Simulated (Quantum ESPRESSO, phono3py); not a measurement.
# SrCl2 (Fm-3m): thermal conductivity from displaced supercells, part 8 of 11

How well does the lattice of SrCl2 conduct heat, and how do the transport settings change the answer?

What experiment has found for this phase:
- thermal conductivity 2.3 W/m/K near room temperature (given in “Predicting the lattice thermal conductivity of solids by solving the Boltzmann transport equation: AFLOW - AAPL an automated, accurate and efficient framework”, 2017, arXiv:1611.05481)

Quantum ESPRESSO 7.5 and phono3py 4.10.0; DFT PBE, scalar-relativistic, plane waves, GBRV ultrasoft pseudopotentials (the session's first sound run).

So far, κ at 300 K (W/m/K): step 11 (relaxation-time solution, third order supercell 2×2×2, pair …) 2.02; step 12 (isotopes none) 2.03; step 13 (q-mesh of the transport sums 3×3×3) 0.792.

## (14) Another q-mesh, third order supercell 2×2×2, pair cutoff 3.67 Å (run 2)

Level of this step: DFT PBE, scalar-relativistic, plane waves, GBRV ultrasoft pseudopotentials; phono3py on Quantum ESPRESSO's forces (phono3py).

The q-mesh of the transport sums changes, with the same scattering terms.

File phono3py.yaml:

```yaml
phono3py:
  version: "4.10.0"
  frequency_unit_conversion_factor: 15.633302
  symmetry_tolerance: 1.00000e-05

physical_unit:
  atomic_mass: "AMU"
  length: "angstrom"
  force: "eV/angstrom"

space_group:
  type: "Fm-3m"
  number: 225
  Hall_symbol: "-F 4 2 3"

primitive_matrix:
- [  1.000000000000000,  0.000000000000000,  0.000000000000000 ]
- [  0.000000000000000,  1.000000000000000,  0.000000000000000 ]
- [  0.000000000000000,  0.000000000000000,  1.000000000000000 ]

supercell_matrix:
- [   2,   0,   0 ]
- [   0,   2,   0 ]
- [   0,   0,   2 ]

# [primitive_cell block left out]
unit_cell:
  lattice:
  - [     0.000000000000000,     3.519622875000001,     3.519622875000001 ] # a
  - [     3.519622875000002,     0.000000000000000,     3.519622875000000 ] # b
  - [     3.519622875000002,     3.519622875000000,     0.000000000000000 ] # c
  points:
  - symbol: Sr # 1
    coordinates: [  0.000000000000000,  0.000000000000000,  0.000000000000000 ]
    mass: 87.620000
    reduced_to: 1
  - symbol: Cl # 2
    coordinates: [  0.250000000000000,  0.250000000000000,  0.250000000000000 ]
    mass: 35.453000
    reduced_to: 2
  - symbol: Cl # 3
    coordinates: [  0.750000000000000,  0.750000000000000,  0.750000000000000 ]
    mass: 35.453000
    reduced_to: 3

# [supercell block left out]
phonon_supercell_matrix:
- [   2,   0,   0 ]
- [   0,   2,   0 ]
- [   0,   0,   2 ]

# [phonon_primitive_cell block left out]
# [phonon_supercell block left out]
nac:
  born_effective_charge:
  - # 1 (Sr)
    - [  2.497200000000000,  0.000000000000000,  0.000000000000000 ]
    - [  0.000000000000000,  2.497200000000000,  0.000000000000000 ]
    - [  0.000000000000000,  0.000000000000000,  2.497200000000000 ]
  - # 2 (Cl)
    - [ -1.248600000000000,  0.000000000000000,  0.000000000000000 ]
    - [  0.000000000000000, -1.248600000000000,  0.000000000000000 ]
    - [  0.000000000000000,  0.000000000000000, -1.248600000000000 ]
  - # 3 (Cl)
    - [ -1.248600000000000,  0.000000000000000,  0.000000000000000 ]
    - [  0.000000000000000, -1.248600000000000,  0.000000000000000 ]
    - [  0.000000000000000,  0.000000000000000, -1.248600000000000 ]
  dielectric_constant:
    - [  2.879700000000000,  0.000000000000000,  0.000000000000000 ]
    - [  0.000000000000000,  2.879700000000000,  0.000000000000000 ]
    - [  0.000000000000000,  0.000000000000000,  2.879700000000000 ]
  unit_conversion_factor: 14.399652
```

Started as:

```
$ phono3py phono3py.yaml --mesh 5 5 5 --br --isotope --ts 100 300 600
```

What it wrote:

```text
[banner, memory and clock lines left out]
Rust backend (phonors) using rayon (8 threads).
Running in phono3py.load mode.
Spglib version 2.8.0
----------------------------- General settings -----------------------------
Run mode: conductivity-RTA
HDF5 data compression filter: gzip
Crystal structure was read from "phono3py.yaml".
Supercell (dim): [2 2 2]
Phonon supercell (dim-fc2): [2 2 2]
Primitive matrix:
  [1. 0. 0.]
  [0. 1. 0.]
  [0. 0. 1.]
Spacegroup: Fm-3m (225)
Use -v option to watch primitive cell, unit cell, and supercell structures.
[...]
5.538   (  -0.000    6.185    1.787)    6.438
   5.727   (   0.000  -10.220    2.805)   10.598
=================== End of collection of collisions ===================
----------- Thermal conductivity (W/m-k) with tetrahedron method -----------
#  T(K)        xx         yy         zz         yz         xz         xy
  100.0       4.340      4.340      4.340     -0.000      0.000      0.000
  300.0       1.474      1.474      1.474     -0.000      0.000      0.000
  600.0       0.743      0.743      0.743     -0.000      0.000      0.000

Thermal conductivity related properties were written into
"kappa-m555.hdf5".
Summary of calculation was written in "phono3py.yaml".
```

Run time: 0.55 s. Hardware: 8 threads of Arm Neoverse V2, shared host; 0.65 s of CPU time.

W/m/K. Kappa, by row:

```
T (K)      xx      yy      zz  yz  xz  xy
  100    4.34    4.34    4.34   0   0   0
  300   1.474   1.474   1.474   0   0   0
  600  0.7431  0.7431  0.7431   0   0   0
```

This mesh is too coarse for the transport sums: κ at 300 K comes out at 1.47 against 2.02 W/(m K) in the base run.

## (15) Another q-mesh, third order supercell 2×2×2, pair cutoff 3.67 Å (run 3)

The q-mesh of the transport sums changes, with the same scattering terms.

phono3py.yaml is that of step 14.

Started as:

```
$ phono3py phono3py.yaml --mesh 7 7 7 --br --isotope --ts 100 300 600
```

What it wrote:

```text
[banner, memory and clock lines left out]
Rust backend (phonors) using rayon (8 threads).
Running in phono3py.load mode.
Spglib version 2.8.0
----------------------------- General settings -----------------------------
Run mode: conductivity-RTA
HDF5 data compression filter: gzip
Crystal structure was read from "phono3py.yaml".
Supercell (dim): [2 2 2]
Phonon supercell (dim-fc2): [2 2 2]
Primitive matrix:
  [1. 0. 0.]
  [0. 1. 0.]
  [0. 0. 1.]
Spacegroup: Fm-3m (225)
Use -v option to watch primitive cell, unit cell, and supercell structures.
[...]
5.528   (   5.826    8.300   -0.000)   10.140
   5.725   (   1.732   -7.028    0.000)    7.238
=================== End of collection of collisions ===================
----------- Thermal conductivity (W/m-k) with tetrahedron method -----------
#  T(K)        xx         yy         zz         yz         xz         xy
  100.0       5.226      5.226      5.226     -0.000      0.000      0.000
  300.0       1.759      1.759      1.759     -0.000      0.000      0.000
  600.0       0.884      0.884      0.884     -0.000      0.000      0.000

Thermal conductivity related properties were written into
"kappa-m777.hdf5".
Summary of calculation was written in "phono3py.yaml".
```

Elapsed: 0.62 s, on 8 threads; 1.1 s of CPU time.

κ at 300 K goes from 2.02 in the base run to 1.76 W/(m K).

## (16) Another q-mesh, third order supercell 2×2×2, pair cutoff 3.67 Å (run 4)

The q-mesh of the transport sums changes, with the same scattering terms.

phono3py.yaml is that of step 15.

Started as:

```
$ phono3py phono3py.yaml --mesh 11 11 11 --br --isotope --ts 100 300 600
```

What it wrote:

```text
[banner, memory and clock lines left out]
Rust backend (phonors) using rayon (8 threads).
Running in phono3py.load mode.
Spglib version 2.8.0
----------------------------- General settings -----------------------------
Run mode: conductivity-RTA
HDF5 data compression filter: gzip
Crystal structure was read from "phono3py.yaml".
Supercell (dim): [2 2 2]
Phonon supercell (dim-fc2): [2 2 2]
Primitive matrix:
  [1. 0. 0.]
  [0. 1. 0.]
  [0. 0. 1.]
Spacegroup: Fm-3m (225)
Use -v option to watch primitive cell, unit cell, and supercell structures.
[...]
5.593   (   3.548    7.883   -0.000)    8.644
   5.708   (   1.008   -7.365    0.000)    7.434
=================== End of collection of collisions ===================
----------- Thermal conductivity (W/m-k) with tetrahedron method -----------
#  T(K)        xx         yy         zz         yz         xz         xy
  100.0       5.679      5.679      5.679     -0.000      0.000      0.000
  300.0       1.896      1.896      1.896     -0.000      0.000      0.000
  600.0       0.952      0.952      0.952     -0.000      0.000      0.000

Thermal conductivity related properties were written into
"kappa-m111111.hdf5".
Summary of calculation was written in "phono3py.yaml".
```

Wall time 1.4 s (8 threads).

κ at 300 K goes from 2.02 in the base run to 1.90 W/(m K).

## (17) Another q-mesh, third order supercell 2×2×2, pair cutoff 3.67 Å (run 5)

The q-mesh of the transport sums changes, with the same scattering terms.

phono3py.yaml is that of step 16.

Started as:

```
$ phono3py phono3py.yaml --mesh 17 17 17 --br --isotope --ts 100 300 600
```

What it wrote:

```text
[banner, memory and clock lines left out]
Rust backend (phonors) using rayon (8 threads).
Running in phono3py.load mode.
Spglib version 2.8.0
----------------------------- General settings -----------------------------
Run mode: conductivity-RTA
HDF5 data compression filter: gzip
Crystal structure was read from "phono3py.yaml".
Supercell (dim): [2 2 2]
Phonon supercell (dim-fc2): [2 2 2]
Primitive matrix:
  [1. 0. 0.]
  [0. 1. 0.]
  [0. 0. 1.]
Spacegroup: Fm-3m (225)
Use -v option to watch primitive cell, unit cell, and supercell structures.
[...]
5.630   (  -0.000    7.322    0.601)    7.346
   5.691   (   0.000   -7.714    1.626)    7.884
=================== End of collection of collisions ===================
----------- Thermal conductivity (W/m-k) with tetrahedron method -----------
#  T(K)        xx         yy         zz         yz         xz         xy
  100.0       5.998      5.998      5.998     -0.000      0.000      0.000
  300.0       1.996      1.996      1.996     -0.000      0.000      0.000
  600.0       1.002      1.002      1.002     -0.000      0.000      0.000

Thermal conductivity related properties were written into
"kappa-m171717.hdf5".
Summary of calculation was written in "phono3py.yaml".
```

The job ended after 9.5 s (8 threads).

W/m/K. Kappa, by row:

| T (K) | xx | yy | zz | yz | xz | xy |
| --- | --- | --- | --- | --- | --- | --- |
| 100 | 5.998 | 5.998 | 5.998 | 0 | 0 | 0 |
| 300 | 1.996 | 1.996 | 1.996 | 0 | 0 | 0 |
| 600 | 1.002 | 1.002 | 1.002 | 0 | 0 | 0 |

κ at 300 K goes from 2.02 in the base run to 2.00 W/(m K).

## (18) Another q-mesh, third order supercell 2×2×2, pair cutoff 3.67 Å (run 6)

The q-mesh of the transport sums changes, with the same scattering terms.

phono3py.yaml is that of step 17.

Started as:

```
$ phono3py phono3py.yaml --mesh 23 23 23 --br --isotope --ts 100 300 600
```

What it wrote:

```text
[banner, memory and clock lines left out]
Rust backend (phonors) using rayon (8 threads).
Running in phono3py.load mode.
Spglib version 2.8.0
----------------------------- General settings -----------------------------
Run mode: conductivity-RTA
HDF5 data compression filter: gzip
Crystal structure was read from "phono3py.yaml".
Supercell (dim): [2 2 2]
Phonon supercell (dim-fc2): [2 2 2]
Primitive matrix:
  [1. 0. 0.]
  [0. 1. 0.]
  [0. 0. 1.]
Spacegroup: Fm-3m (225)
Use -v option to watch primitive cell, unit cell, and supercell structures.
[...]
5.636   (   1.608    7.516   -0.000)    7.686
   5.688   (   0.427   -7.418    0.000)    7.431
=================== End of collection of collisions ===================
----------- Thermal conductivity (W/m-k) with tetrahedron method -----------
#  T(K)        xx         yy         zz         yz         xz         xy
  100.0       6.139      6.139      6.139     -0.000      0.000      0.000
  300.0       2.039      2.039      2.039     -0.000      0.000      0.000
  600.0       1.024      1.024      1.024     -0.000      0.000      0.000

Thermal conductivity related properties were written into
"kappa-m232323.hdf5".
Summary of calculation was written in "phono3py.yaml".
```

It took 49 s on 8 threads; 6 min of CPU time.

κ at 300 K goes from 2.02 in the base run to 2.04 W/(m K).

## (19) Another q-mesh, third order supercell 2×2×2, pair cutoff 3.67 Å (run 7)

The q-mesh of the transport sums changes, with the same scattering terms.

phono3py.yaml is that of step 18.

Started as:

```
$ phono3py phono3py.yaml --mesh 29 29 29 --br --isotope --ts 100 300 600
```

What it wrote:

```text
[banner, memory and clock lines left out]
Rust backend (phonors) using rayon (8 threads).
Running in phono3py.load mode.
Spglib version 2.8.0
----------------------------- General settings -----------------------------
Run mode: conductivity-RTA
HDF5 data compression filter: gzip
Crystal structure was read from "phono3py.yaml".
Supercell (dim): [2 2 2]
Phonon supercell (dim-fc2): [2 2 2]
Primitive matrix:
  [1. 0. 0.]
  [0. 1. 0.]
  [0. 0. 1.]
Spacegroup: Fm-3m (225)
Use -v option to watch primitive cell, unit cell, and supercell structures.
[...]
5.645   (   0.000    7.232    0.393)    7.243
   5.682   (   0.000   -7.384    0.993)    7.451
=================== End of collection of collisions ===================
----------- Thermal conductivity (W/m-k) with tetrahedron method -----------
#  T(K)        xx         yy         zz         yz         xz         xy
  100.0       6.257      6.257      6.257     -0.000      0.000      0.000
  300.0       2.077      2.077      2.077     -0.000      0.000      0.000
  600.0       1.043      1.043      1.043     -0.000      0.000      0.000

Thermal conductivity related properties were written into
"kappa-m292929.hdf5".
Summary of calculation was written in "phono3py.yaml".
```

Elapsed: 3.1 min, on 8 threads; 23 min of CPU time.

W/m/K. Kappa, by row:

| T (K) | xx | yy | zz | yz | xz | xy |
| --- | --- | --- | --- | --- | --- | --- |
| 100 | 6.257 | 6.257 | 6.257 | 0 | 0 | 0 |
| 300 | 2.077 | 2.077 | 2.077 | 0 | 0 | 0 |
| 600 | 1.043 | 1.043 | 1.043 | 0 | 0 | 0 |

κ at 300 K goes from 2.02 in the base run to 2.08 W/(m K).

## (20) Mesh convergence

This step: DFT PBE, scalar-relativistic, plane waves, GBRV ultrasoft pseudopotentials (phono3py 4.10.0).

Series, by row:

```csv
mesh points along each axis,kappa at 100 K (W/m/K),kappa at 300 K (W/m/K),kappa at 600 K (W/m/K),seconds
3,2.266,0.7925,0.3992,0.53
5,4.34,1.474,0.7431,0.55
7,5.226,1.759,0.8839,0.62
11,5.679,1.896,0.9521,1.41
15,6.062,2.015,1.012,5.05
17,5.998,1.996,1.002,9.52
23,6.139,2.039,1.024,49.25
29,6.257,2.077,1.043,183.2
```

## (21) Boundary scattering, third order supercell 2×2×2, pair cutoff 3.67 Å

A boundary term v/L is added to each rate, a simple model of grains or a thin sample.

This step: DFT PBE, scalar-relativistic, plane waves, GBRV ultrasoft pseudopotentials; phono3py on Quantum ESPRESSO's forces (phono3py 4.10.0).

phono3py.yaml is that of step 19.

Started as:

```
$ phono3py phono3py.yaml --mesh 15 15 15 --br --isotope --boundary-mfp 1 --ts 100 150 200 300 400 500 600 800
```

What it wrote:

```text
[banner, memory and clock lines left out]
Rust backend (phonors) using rayon (8 threads).
Running in phono3py.load mode.
Spglib version 2.8.0
----------------------------- General settings -----------------------------
Run mode: conductivity-RTA
HDF5 data compression filter: gzip
Crystal structure was read from "phono3py.yaml".
Supercell (dim): [2 2 2]
Phonon supercell (dim-fc2): [2 2 2]
Primitive matrix:
  [1. 0. 0.]
  [0. 1. 0.]
  [0. 0. 1.]
Spacegroup: Fm-3m (225)
Use -v option to watch primitive cell, unit cell, and supercell structures.
NAC parameters were read from "phono3py.yaml".
fc3 was read from "fc3.hdf5".
fc2 was read from "fc2.hdf5".
----------------------------- Force constants ------------------------------
Max drift of fc3: 0.00002107 (zyx) 0.00002107 (zyx) 0.00002107 (zxy)
Max drift of fc2: 0.00000000 (yy) 0.00000000 (xx)
--------------------------- Calculation settings ---------------------------
Non-analytical term correction (NAC): True
NAC unit conversion factor:  14.39965
BZ integration: Tetrahedron-method
Temperature:  100.0  150.0  200.0  300.0  400.0 ... 800.0
Cutoff frequency: 0.01
Mesh sampling: [ 15 15 15 ]
Generating grid system ... [ 15 15 15 ]
fc3-r2q-transformation over three atoms: True
--------------------------- Phonon calculations ----------------------------
  PRB 50, 13035(R) (1994), PRB 55, 10355 (1997)
  G-cutoff distance: 0.94, Number of G-points: 307, Lambda: 0.17
Running harmonic phonon calculations...
-------------------- Lattice thermal conductivity (RTA) --------------------
Running heat capacity calculations...
Running velocity calculations...
Running isotope scattering calculations with tetrahedron method...
======================= Grid point 0 (1/120) =======================
q-point: ( 0.00  0.00  0.00)
Boundary mean free path (micrometer): 1.00000
Mass variance parameters: 6.10e-05 5.83e-04 5.83e-04
Number of triplets: 120
Frequency     group velocity (x, y, z)     |gv|
   0.000   (   0.000    0.000    0.000)    0.000
   0.000   (   0.000    0.000    0.000)    0.000
   0.000   (   0.000    0.000    0.000)    0.000
   3.775   (   0.000    0.000    0.000)    0.000
   3.775   (   0.000    0.000    0.000)    0.000
   3.775   (   0.000    0.000    0.000)    0.000
   5.127   (   0.000    0.000    0.000)    0.000
   5.127   (   0.000    0.000    0.000)    0.000
   5.127   (   0.000    0.000    0.000)    0.000
======================= Grid point 1 (2/120) =======================
q-point: ( 0.07  0.00  0.00)
Boundary mean free path (micrometer): 1.00000
Mass variance parameters: 6.10e-05 5.83e-04 5.83e-04
Number of triplets: 344
Frequency     group velocity (x, y, z)     |gv|
   0.438   ( -15.132   15.132   15.132)   26.210
   0.438   ( -15.132   15.132   15.132)   26.210
   0.625   ( -21.865   21.865   21.865)   37.871
   3.781   (  -0.464    0.464    0.464)    0.804
   3.781   (  -0.464    0.464    0.464)    0.804
   5.111   (   1.158   -1.158   -1.158)    2.005
   5.111   (   1.158   -1.158   -1.158)    2.005
[...]
[117 grid points left out]
======================= Grid point 802 (120/120) =======================
q-point: (-0.27  0.47  0.20)
Boundary mean free path (micrometer): 1.00000
Mass variance parameters: 6.10e-05 5.83e-04 5.83e-04
Number of triplets: 904
Frequency     group velocity (x, y, z)     |gv|
[...]
2.401   (   3.086    0.736   -0.000)    3.173
   2.516   (  -9.159   -6.044    0.000)   10.973
   3.232   (  -2.780   20.528   -0.000)   20.715
   3.401   (   1.976  -18.616    0.000)   18.720
   4.228   (   0.482   24.956   -0.000)   24.960
   4.472   (  -1.514  -24.385    0.000)   24.432
   5.617   (   2.533    7.708   -0.000)    8.114
   5.698   (   0.700   -7.443    0.000)    7.475
=================== End of collection of collisions ===================
----------- Thermal conductivity (W/m-k) with tetrahedron method -----------
#  T(K)        xx         yy         zz         yz         xz         xy
  100.0       5.639      5.639      5.639     -0.000      0.000      0.000
  150.0       3.843      3.843      3.843     -0.000      0.000      0.000
  200.0       2.921      2.921      2.921     -0.000      0.000      0.000
  300.0       1.974      1.974      1.974     -0.000      0.000      0.000
  400.0       1.491      1.491      1.491     -0.000      0.000      0.000
  500.0       1.198      1.198      1.198     -0.000      0.000      0.000
  600.0       1.001      1.001      1.001     -0.000      0.000      0.000
  800.0       0.754      0.754      0.754     -0.000      0.000      0.000

Thermal conductivity related properties were written into
"kappa-m151515.hdf5".
Summary of calculation was written in "phono3py.yaml".
```

Wall time 5.1 s (8 threads); 33 s of CPU time.

This step gave:

```yaml
kappa_at_300_k: 1.974 W/m/K
kappa_xx_yy_zz_at_300_k: 1.974, 1.974, 1.974 W/m/K
```

W/m/K. Kappa, by row:

```
T (K)      xx      yy      zz  yz  xz  xy
  100   5.639   5.639   5.639   0   0   0
  150   3.843   3.843   3.843   0   0   0
  200   2.921   2.921   2.921   0   0   0
  300   1.974   1.974   1.974   0   0   0
  400   1.491   1.491   1.491   0   0   0
  500   1.198   1.198   1.198   0   0   0
  600   1.001   1.001   1.001   0   0   0
  800  0.7536  0.7536  0.7536   0   0   0
```

κ at 300 K goes from 2.02 in the base run to 1.97 W/(m K).

## (22) Boundary scattering, third order supercell 2×2×2, pair cutoff 3.67 Å (run 2)

A boundary term v/L is added to each rate, a simple model of grains or a thin sample.

phono3py.yaml is that of step 21.

Started as:

```
$ phono3py phono3py.yaml --mesh 15 15 15 --br --isotope --boundary-mfp 100 --ts 100 150 200 300 400 500 600 800
```

What it wrote:

```text
[banner, memory and clock lines left out]
Rust backend (phonors) using rayon (8 threads).
Running in phono3py.load mode.
Spglib version 2.8.0
----------------------------- General settings -----------------------------
Run mode: conductivity-RTA
HDF5 data compression filter: gzip
Crystal structure was read from "phono3py.yaml".
Supercell (dim): [2 2 2]
Phonon supercell (dim-fc2): [2 2 2]
Primitive matrix:
  [1. 0. 0.]
  [0. 1. 0.]
  [0. 0. 1.]
Spacegroup: Fm-3m (225)
Use -v option to watch primitive cell, unit cell, and supercell structures.
[...]
----------- Thermal conductivity (W/m-k) with tetrahedron method -----------
#  T(K)        xx         yy         zz         yz         xz         xy
  100.0       6.057      6.057      6.057     -0.000      0.000      0.000
  150.0       4.010      4.010      4.010     -0.000      0.000      0.000
  200.0       3.012      3.012      3.012     -0.000      0.000      0.000
[...]
600.0       1.011      1.011      1.011     -0.000      0.000      0.000
  800.0       0.759      0.759      0.759     -0.000      0.000      0.000

Thermal conductivity related properties were written into
"kappa-m151515.hdf5".
Summary of calculation was written in "phono3py.yaml".
```

The job ended after 5.1 s (8 threads).

Numbers from this step:

```yaml
kappa_at_300_k: 2.014 W/m/K
kappa_xx_yy_zz_at_300_k: 2.014, 2.014, 2.014 W/m/K
```

W/m/K. Kappa, by row:

```
T (K)      xx      yy      zz  yz  xz  xy
  100   6.057   6.057   6.057   0   0   0
  150    4.01    4.01    4.01   0   0   0
  200   3.012   3.012   3.012   0   0   0
  300   2.014   2.014   2.014   0   0   0
  400   1.514   1.514   1.514   0   0   0
  500   1.213   1.213   1.213   0   0   0
  600   1.011   1.011   1.011   0   0   0
  800  0.7594  0.7594  0.7594   0   0   0
```

κ at 300 K goes from 2.02 in the base run to 2.01 W/(m K).

(Part 8 of 11 ends here.)

[Logs are printed without paths, hosts, clocks, repeated set-up lines and the standing remarks that a program may print on its own settings, such as how far it seeks lower states.]

[Hosts, paths, dates, database ids (printed as entryN), source tags and the programs' standing remarks are cut or masked in the printed files.]

[A step with changed settings may run another functional than the one named; its input shows which.]

[Of the runs on displaced cells, only some may be shown.]
